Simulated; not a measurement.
# YF3 (Pnma): V_Y, q = −3

One charge state (−3) of a vacancy in YF3 (Pnma), run in a cell of 64 host atoms with 1 Y taken out.

Calculated with an electronic-structure code; plane-wave PAW DFT, PBEsol; relaxation and single points of a defect supercell at fixed charge in a uniform background.

**1. Starting point**

The cell holds 63 atoms: 15 Y and 48 F. Its edges and angles: a = 9.320 Å, b = 9.320 Å, c = 8.738 Å, α = 90.0°, β = 90.0°, γ = 85.6°. It derives from YF3 (space group Pnma). Nearest the centre at fractional (0.560, 0.690, 0.719): F53 at 2.28 Å, F41 at 2.28 Å, F57 at 2.28 Å, F44 at 2.28 Å, F61 at 2.28 Å, F48 at 2.29 Å, F46 at 2.30 Å, F63 at 2.30 Å. The cell carries charge −3.

As a file:

```xyz
63
Lattice="6.3310 6.8394 0.0000 -6.3310 6.8394 0.0000 0.0000 0.0000 8.7381" Properties=species:S:1:pos:R:3 pbc="T T T"
Y    -2.3368    5.1295    4.1010
Y     3.9943    5.1295    4.1010
Y    -0.8287    1.7098    1.9165
Y    -0.8287    8.5492    1.9165
Y     0.8287    5.1295    2.4525
Y     0.8287   11.9689    2.4525
Y    -3.9943    8.5492    0.2680
Y     2.3368    8.5492    0.2680
F     1.0450    2.9878    1.6515
F     1.0450    9.8272    1.6515
F     2.1205    3.8515    3.8360
F     2.1205   10.6909    3.8360
F    -2.1205    7.2712    0.5330
F     4.2105    7.2712    0.5330
F    -1.0450    6.4075    2.7175
F     5.2860    6.4075    2.7175
F    -3.0192    8.5492    2.5753
F     3.3118    8.5492    2.5753
F    -0.1463    5.1295    0.3908
F    -0.1463   11.9689    0.3908
F     0.1463    1.7098    3.9782
F     0.1463    8.5492    3.9782
F    -3.3118    5.1295    1.7937
F     3.0192    5.1295    1.7937
F    -5.2860    7.2712    1.6515
F     1.0450    7.2712    1.6515
F    -4.2105    6.4075    3.8360
F     2.1205    6.4075    3.8360
F    -2.1205    2.9878    0.5330
F    -2.1205    9.8272    0.5330
F    -1.0450    3.8515    2.7175
F    -1.0450   10.6909    2.7175
Y    -2.3368    5.1295    8.4700
Y     3.9943    5.1295    8.4700
Y    -0.8287    1.7098    6.2855
Y     0.8287    5.1295    6.8216
Y     0.8287   11.9689    6.8216
Y    -3.9943    8.5492    4.6370
Y     2.3368    8.5492    4.6370
F     1.0450    2.9878    6.0206
F     1.0450    9.8272    6.0206
F     2.1205    3.8515    8.2051
F     2.1205   10.6909    8.2051
F    -2.1205    7.2712    4.9020
F     4.2105    7.2712    4.9020
F    -1.0450    6.4075    7.0865
F     5.2860    6.4075    7.0865
F    -3.0192    8.5492    6.9444
F     3.3118    8.5492    6.9444
F    -0.1463    5.1295    4.7598
F    -0.1463   11.9689    4.7598
F     0.1463    1.7098    8.3472
F     0.1463    8.5492    8.3472
F    -3.3118    5.1295    6.1627
F     3.0192    5.1295    6.1627
F    -5.2860    7.2712    6.0206
F     1.0450    7.2712    6.0206
F    -4.2105    6.4075    8.2051
F     2.1205    6.4075    8.2051
F    -2.1205    2.9878    4.9020
F    -2.1205    9.8272    4.9020
F    -1.0450    3.8515    7.0865
F    -1.0450   10.6909    7.0865
```

The host's dielectric constants go in as inputs: (2.82, 2.74, 2.68) for the electrons alone, (10.04, 9.91, 15.72) with the ions, from a response run on this crystal (DFPT, PBEsol) at that run's own cell.

The cell's shortest repeat is 8.7 Å.

**2. Geometry, PBEsol**

Each atom starts 0.05 Å or so off its site in a random direction: a symmetric start keeps its symmetry, and would miss off-centre moves and Jahn–Teller distortions. Forces are taken at one point at (¼, ¼, ¼). The cell holds 3 electrons more than the neutral one, with a uniform background that keeps it neutral on the whole.

qm3.relax/input.yaml reads:

```yaml
crystal:
  lattice:
    - [6.33103595, 6.83936158, 0.0]
    - [-6.33103595, 6.83936158, 0.0]
    - [0.0, 0.0, 4.36903083]
  atoms:
    - { symbol: "Y", position: [0.19045052, 0.55954948, 0.93865484] }
    - { symbol: "Y", position: [0.69045052, 0.05954948, 0.93865484] }
    - { symbol: "Y", position: [0.05954948, 0.19045052, 0.43865484] }
    - { symbol: "Y", position: [0.55954948, 0.69045052, 0.43865484] }
    - { symbol: "Y", position: [0.44045052, 0.30954948, 0.56134516] }
    - { symbol: "Y", position: [0.94045052, 0.80954948, 0.56134516] }
    - { symbol: "Y", position: [0.30954948, 0.94045052, 0.06134516] }
    - { symbol: "Y", position: [0.80954948, 0.44045052, 0.06134516] }
    - { symbol: F, position: [0.30095837, 0.13589913, 0.3780092] }
    - { symbol: F, position: [0.80095837, 0.63589913, 0.3780092] }
    - { symbol: F, position: [0.44904163, 0.11410087, 0.8780092] }
    - { symbol: F, position: [0.94904163, 0.61410087, 0.8780092] }
    - { symbol: F, position: [0.36410087, 0.69904163, 0.1219908] }
    - { symbol: F, position: [0.86410087, 0.19904163, 0.1219908] }
    - { symbol: F, position: [0.38589913, 0.55095837, 0.6219908] }
    - { symbol: F, position: [0.88589913, 0.05095837, 0.6219908] }
    - { symbol: F, position: [0.38655222, 0.86344778, 0.58945129] }
    - { symbol: F, position: [0.88655222, 0.36344778, 0.58945129] }
    - { symbol: F, position: [0.36344778, 0.38655222, 0.08945129] }
    - { symbol: F, position: [0.86344778, 0.88655222, 0.08945129] }
    - { symbol: F, position: [0.13655222, 0.11344778, 0.91054871] }
    - { symbol: F, position: [0.63655222, 0.61344778, 0.91054871] }
    - { symbol: F, position: [0.11344778, 0.63655222, 0.41054871] }
    - { symbol: F, position: [0.61344778, 0.13655222, 0.41054871] }
    - { symbol: F, position: [0.11410087, 0.94904163, 0.3780092] }
    - { symbol: F, position: [0.61410087, 0.44904163, 0.3780092] }
    - { symbol: F, position: [0.13589913, 0.80095837, 0.8780092] }
    - { symbol: F, position: [0.63589913, 0.30095837, 0.8780092] }
    - { symbol: F, position: [0.05095837, 0.38589913, 0.1219908] }
    - { symbol: F, position: [0.55095837, 0.88589913, 0.1219908] }
    - { symbol: F, position: [0.19904163, 0.36410087, 0.6219908] }
    - { symbol: F, position: [0.69904163, 0.86410087, 0.6219908] }
  supercell: [1, 1, 2]
  defects: [{ vacancy: 35 }]
total_charge: -3
basis:
  ecutwfc: 420
  xc_grid: 2
hamiltonian:
  xc: pbesol
kpoints:
  mp_grid: { grid: [1, 1, 1], shift: [0.25, 0.25, 0.25] }
scf:
  occupations: { method: fixed }
  max_iter: 100
output:
  forces: true
  charged_corrections: { epsilon: [2.82, 2.74, 2.68], static_epsilon: [10.04, 9.91, 15.72] }
relax:
  f_tol: 0.02
  max_steps: 80
  random_displacement: { amplitude: 0.05, seed: 768 }
checkpoint:
  write: "../qm3.relax.run"
  compress: false
  write_wavefunctions: true
  write_every: 100000
```

Command:

```console
$ dft run input.yaml --threads 8 --pin off --max-ram 14131MiB --backend cpu --events-out ev --progress --plain --runs-dir out
```

Numbers of over 12 decimals in the logs are rounded to 6 here.

Output:

```text
[... repeated set-up lines and file paths are left out, and long positions are rounded to six places ...]
Engine: dft, aarch64-unknown-linux-gnu
Pseudopotentials: kind: paw
Pseudopotential: Y, paw, valence charge 11, recommended cutoff 420 eV (normal), Y.paw
Pseudopotential: F, paw, valence charge 7, recommended cutoff 420 eV (normal), F.paw
Functional definition: PBEsol
  exchange = pbesol_x
  correlation = pbesol_c
Crystal: 63 atoms, lattice volume = 756.720 Å³
Basis set: ecut = 420 eV, 14795 PW (Γ), exchange–correlation on 128×128×120 points (8 copies of the dense FFT grid, shifted against one another)
Bands: 315, of which v1, the nominal top of the filled ones, is band 252 counted from 1 (251 counted from 0)
Symmetry: 1 space group operations
k-points: 1
Non-local potential: Y, projectors of the file, l = 0: 3, l = 1: 2, l = 2: 2, l = 3: 1
Non-local potential: F, projectors of the file, l = 0: 2, l = 1: 2, l = 2: 1
PAW form: soft (Blöchl's): semilocal exchange-correlation on the pseudo side does not see the compensation charge
PAW frozen core: Y, regenerated for the run's functional, and the local potential with it (the file was generated under x = pbe(κ = 0.804, μ = 0.219515), c = pbe(β = 0.066725))
PAW frozen core: F, regenerated for the run's functional, and the local potential with it (the file was generated under x = pbe(κ = 0.804, μ = 0.219515), c = pbe(β = 0.066725))
PAW one-centre angular grid: Y, 590 points (default); XC on 64 Gauss nodes
PAW one-centre angular grid: F, 110 points (default); XC on 64 Gauss nodes
Initial density: superposition of atomic densities (neutral atoms scaled as one to the charged cell's electrons: chi_scale 0, normalization atom), corrected by the library's trained network
Initial wavefunctions: pseudopotential atomic-orbital guess
Functional: x = pbesol(κ = 0.804, μ = 0.123457), c = pbesol(β = 0.046)
SCF iter   1: F=—  HF=-95442.055140 eV  |F-HF|=—  |Δ(HF+E_count)|=         —  Δρ=3.25e-2  dr2=5.10e0  ethr=1.77e-3  ⟨swp⟩=4.0  Hψ=875  notcnv=0  defer=60
preconditioner: auto → Resta (q_TF=auto, 2.550 Å⁻¹)  ε∞=3.9  [insulator: Δε(μ)=5.571 eV  Ē_g=17.196 eV  n_scr=218 (ndim 8)  ℏωp=29.4 eV  f_vac=0.047  ε∞_Penn≈3.9]
SCF iter   2: F=—  HF=-95440.576226 eV  |F-HF|=—  |Δ(HF+E_count)|=    1.48e0  Δρ=5.61e-3  dr2=2.73e-1  ethr=1.01e-3  ⟨swp⟩=2.0  Hψ=485  notcnv=0  defer=58
SCF iter   3: F=—  HF=-95440.536928 eV  |F-HF|=—  |Δ(HF+E_count)|=   3.93e-2  Δρ=2.70e-3  dr2=9.79e-2  ethr=5.41e-5  ⟨swp⟩=2.0  Hψ=374  notcnv=0  defer=61
SCF iter   4: F=—  HF=-95440.518277 eV  |F-HF|=—  |Δ(HF+E_count)|=   1.87e-2  Δρ=1.04e-3  dr2=1.46e-2  ethr=1.94e-5  ⟨swp⟩=4.0  Hψ=513  notcnv=0  defer=61
SCF iter   5: F=—  HF=-95440.515507 eV  |F-HF|=—  |Δ(HF+E_count)|=   2.77e-3  Δρ=5.70e-4  dr2=1.80e-3  ethr=2.91e-6  ⟨swp⟩=2.0  Hψ=482  notcnv=0  defer=61
SCF iter   6: F=—  HF=-95440.516442 eV  |F-HF|=—  |Δ(HF+E_count)|=   9.36e-4  Δρ=9.65e-5  dr2=6.65e-5  ethr=3.58e-7  ⟨swp⟩=2.0  Hψ=452  notcnv=0  defer=61
SCF iter   7: F=—  HF=-95440.516514 eV  |F-HF|=—  |Δ(HF+E_count)|=   7.10e-5  Δρ=6.69e-5  dr2=2.11e-5  ethr=1.98e-9  ⟨swp⟩=5.0  Hψ=1083  notcnv=0
SCF iter   8: F=-95440.516513 eV  HF=-95440.516512 eV  |F-HF|=1.44e-6  |Δ(HF+E_count)|=   1.51e-6  Δρ=1.22e-5  dr2=1.11e-6  ethr=1.98e-9  ⟨swp⟩=5.0  Hψ=960  notcnv=0
SCF 1 converged in 8 iterations: F = -95440.516513 eV  dr2 = 1.11e-6
  greatest PAW one-centre occupation: 0.993 electrons in one spin orbital (limit 2), on the Y atom at site 3 (counted from 0), in its partial waves of l = 0
relax step   1: F+E_penalty+E_count = -95440.51651344 eV  Δ(F+E_penalty+E_count) = +0.000e0 eV  max|allowed force component| = 3.538e0 eV/Å  Δτ_max = 0.0000 Å  (8 SCF iters, dr2 threshold 1.00e-5 eV, accepted)
[... the SCF cycles and remarks between the steps are left out from here to the last step ...]
relax step   2: F+E_penalty+E_count = -95443.66639186 eV  Δ(F+E_penalty+E_count) = -3.150e0 eV  max|allowed force component| = 8.808e-1 eV/Å  Δτ_max = 0.1938 Å  (7 SCF iters, dr2 threshold 1.00e-4 eV, accepted)
relax step   3: F+E_penalty+E_count = -95443.98084620 eV  Δ(F+E_penalty+E_count) = -3.145e-1 eV  max|allowed force component| = 7.925e-2 eV/Å  Δτ_max = 0.1223 Å  (5 SCF iters, dr2 threshold 4.85e-5 eV, accepted)
SCF iter   1: F=—  HF=-95443.988355 eV  |F-HF|=—  |Δ(HF+E_count)|=         —  Δρ=1.56e-3  dr2=8.17e-3  ethr=1.72e-5  ⟨swp⟩=5.0  Hψ=623  notcnv=0  defer=61
SCF iter   2: F=—  HF=-95443.986433 eV  |F-HF|=—  |Δ(HF+E_count)|=   1.92e-3  Δρ=7.25e-4  dr2=1.72e-3  ethr=1.62e-6  ⟨swp⟩=3.0  Hψ=528  notcnv=0  defer=61
SCF iter   3: F=—  HF=-95443.986103 eV  |F-HF|=—  |Δ(HF+E_count)|=   3.30e-4  Δρ=1.25e-4  dr2=6.81e-5  ethr=3.42e-7  ⟨swp⟩=2.0  Hψ=477  notcnv=0  defer=60
SCF iter   4: F=—  HF=-95443.987335 eV  |F-HF|=—  |Δ(HF+E_count)|=   1.23e-3  Δρ=6.45e-5  dr2=1.89e-5  ethr=1.35e-8  ⟨swp⟩=2.0  Hψ=494  notcnv=0  defer=56
SCF iter   5: F=—  HF=-95443.987332 eV  |F-HF|=—  |Δ(HF+E_count)|=   2.61e-6  Δρ=1.10e-5  dr2=7.02e-7  ethr=3.74e-9  ⟨swp⟩=2.0  Hψ=453  notcnv=0  defer=56
SCF iter   6: F=—  HF=-95443.987333 eV  |F-HF|=—  |Δ(HF+E_count)|=   3.87e-7  Δρ=5.60e-6  dr2=1.35e-7  ethr=1.98e-11  ⟨swp⟩=4.0  Hψ=1059  notcnv=0
SCF iter   7: F=-95443.987333 eV  HF=-95443.987333 eV  |F-HF|=4.38e-9  |Δ(HF+E_count)|=   2.16e-8  Δρ=1.55e-6  dr2=1.39e-8  ethr=1.98e-11  ⟨swp⟩=4.0  Hψ=917  notcnv=0
SCF 4 converged in 7 iterations: F = -95443.987333 eV  dr2 = 1.39e-8
relax step   4: F+E_penalty+E_count = -95443.98733266 eV  Δ(F+E_penalty+E_count) = -6.486e-3 eV  max|allowed force component| = 1.034e-2 eV/Å  Δτ_max = 0.0254 Å  (7 SCF iters, accepted)
NSCF: frozen V_eff on 1 k-points
the band table was solved once a step of the walk had ended and its energy, with any forces and stress, was formed, with the checks that follow a solve (1327 applications of the Hamiltonian). They found nothing against the state; [...]
SCF converged after 7 iterations
Free energy (F): -95443.987333 eV
Harris-Foulkes:  -95443.987333 eV  (|F-HF|=4.38e-9)
Internal energy: -95443.987333 eV  (E = F + TS)
E sigma→0 (E₀):  -95443.987333 eV
Fermi energy:    5.228460 eV
--- Per-component energies (eV) ---
  E_band       = -2697.003144
  E_kinetic    = 14549.768581
  E_local      = -33920.303752  (includes V_loc(G=0)·N_el)
  E_nonlocal   = 4314.142130
  E_hartree    = 12132.581845
  E_xc         = -6407.468338
  E_vxc        = -7916.543078  (∫ρ·V_xc dr)
  E_paw        = -50906.576507  (= ΣΔE_a)
  E_vpaw       = -3989.326858  (= ΣTr[D̂ρ^β])
  E_aug_tail   = 0.098232  (compensation charges beyond the density's cutoff)
  E_ewald      = -35210.498362
  E_core_change = 4.268838  (= ΣΔE_core)
  E_smearing   = -0.000000  (= −TS)
  E_closure    = -0.000000  (closes the sum)
  E_deformation_potential = -48.727655  (in the stress; not in F)
  Σ components = -95443.987333   (vs F -95443.987333, Δ=0.00e0)
--- Forces (eV/Å), atoms counted from 1 ---
  atom   1  Y     -0.00353752     0.00131802    -0.00254001
  atom   2  Y     -0.00191229    -0.00113050    -0.00293426
  [... 10 atoms left out ...]
  atom  13  F     -0.00004385     0.00094139     0.00322506
  [... 8 atoms left out ...]
  atom  22  F      0.00133623     0.00102171    -0.00738107
  [... 18 atoms left out ...]
  atom  41  F      0.00635841     0.00037050     0.00535325
  [... 2 atoms left out ...]
  atom  44  F     -0.00297438    -0.00596217    -0.00243458
  [... 1 atom left out ...]
  atom  46  F     -0.00534784    -0.00789713     0.00276829
  [... 1 atom left out ...]
  atom  48  F     -0.00261459    -0.00080345     0.00717996
  [... 4 atoms left out ...]
  atom  53  F      0.00405368     0.00059910     0.00399571
  [... 3 atoms left out ...]
  atom  57  F      0.00555138    -0.00055648     0.00559977
  [... 3 atoms left out ...]
  atom  61  F     -0.00237686     0.00647136    -0.00317308
  [... 1 atom left out ...]
  atom  63  F     -0.00466222     0.00744476     0.00211531
  max |Σ_I F_I| component: 3.37e-5 eV/Å
--- Charged-cell corrections in eV (Makov–Payne, q = -3.000 e, ε = [10.040, 9.910, 15.720]) ---
  F (periodic)     = -95443.987333  (uncorrected; the corrections below are reported, never added to it)
  E_corr1          = +1.688799  (monopole, q²α_M/2ε̄L, of the cell on which ε is isotropic)
  F Makov-Payne    = -95442.298534  (F + E_corr1; no measured alignment; for a localised charge, not one spread in a band: unchecked)
  no potential alignment in this run, which stands beside a crystal: run the host's input off dft write-host-input, and read the two finished runs by dft place-levels (neither reads a slab, a wire or a sheet, whose cell leaves a vacuum)
--- Band table (eV) ---
  k-point 0: bands = ["-33.8433", "-33.7289", "-33.7245", "-33.6354", [... 307 left out ...] "15.0520", "15.0822", "15.1141", "15.1359"]
--- Relaxed structure (4 steps of the walk, 4 accepted, 0 SCFs on fresh bases) ---
  F+E_penalty+E_count = -95443.98733266 eV   max|allowed force component| = 1.034e-2 eV/Å
  atoms:
    - { symbol: Y, position: [0.193779, 0.564172, 0.471331] }
    - { symbol: Y, position: [0.686442, 0.056829, 0.471400] }
    [... 10 atoms left out ...]
    - { symbol: F, position: [0.360519, 0.701669, 0.059483] }
    [... 8 atoms left out ...]
    - { symbol: F, position: [0.649205, 0.601281, 0.427921] }
    [... 18 atoms left out ...]
    - { symbol: F, position: [0.821180, 0.629742, 0.688707] }
    [... 2 atoms left out ...]
    - { symbol: F, position: [0.354789, 0.697293, 0.555283] }
    [... 1 atom left out ...]
    - { symbol: F, position: [0.375493, 0.542120, 0.813323] }
    [... 1 atom left out ...]
    - { symbol: F, position: [0.361726, 0.888921, 0.793717] }
    [... 4 atoms left out ...]
    - { symbol: F, position: [0.640329, 0.610304, 0.982704] }
    [... 3 atoms left out ...]
    - { symbol: F, position: [0.620894, 0.429333, 0.688643] }
    [... 3 atoms left out ...]
    - { symbol: F, position: [0.553317, 0.895798, 0.555339] }
    [... 1 atom left out ...]
    - { symbol: F, position: [0.708548, 0.875135, 0.813317] }
```

The job ended after 29 s (8 threads of Arm Neoverse V1, shared host; peak memory 1.6 GiB; 3.6 min of CPU time).

Relaxation path:

| step | energy less that of the first step (eV) | largest force component (eV/Å) |
| --- | --- | --- |
| 1 | 0.0000 | 3.5381 |
| 2 | -3.1499 | 0.8808 |
| 3 | -3.4643 | 0.0793 |
| 4 | -3.4708 | 0.0103 |

The atoms that moved most (Å, from the sites as typed, ahead of the random displacement, the mean shift of all atoms taken out):

| atom | dx | dy | dz | length |
| --- | --- | --- | --- | --- |
| F48 | -0.317 | 0.000 | -0.013 | 0.317 |
| F22 | 0.159 | -0.001 | -0.243 | 0.290 |
| F53 | 0.046 | 0.000 | 0.236 | 0.240 |
| F57 | 0.170 | -0.093 | -0.007 | 0.193 |
| F41 | 0.169 | 0.092 | -0.007 | 0.192 |
| Y38 | 0.145 | 0.000 | 0.122 | 0.189 |
| F63 | -0.008 | 0.136 | 0.016 | 0.137 |
| F46 | -0.008 | -0.136 | 0.016 | 0.137 |

The largest force component ends at 0.0103 eV/Å, within the tolerance of 0.02 eV/Å. The energy fell by 3.47 eV, counted from the randomly displaced start.

The atoms nearest to the centre after the run:

| atom | distance (Å) |
| --- | --- |
| F44 | 2.384 |
| F61 | 2.388 |
| F46 | 2.428 |
| F63 | 2.436 |
| F57 | 2.471 |
| F41 | 2.475 |
| F53 | 2.517 |
| F48 | 2.592 |

(Part 1 of 2 ends here.)

[Logs are printed without paths, hosts, clocks, repeated set-up lines and the standing remarks that a program may print on its own settings, such as how far it seeks lower states.]

[Hosts, paths, dates, database ids (printed as entryN), source tags and the programs' standing remarks are cut or masked in the printed files.]

[A defect's name tells the site on which it was built; relaxed atoms can leave that site.]

[For some hosts the program warned that the k-mesh of the response run may be too coarse for force constants and the static dielectric constant; such warnings are not shown here.]
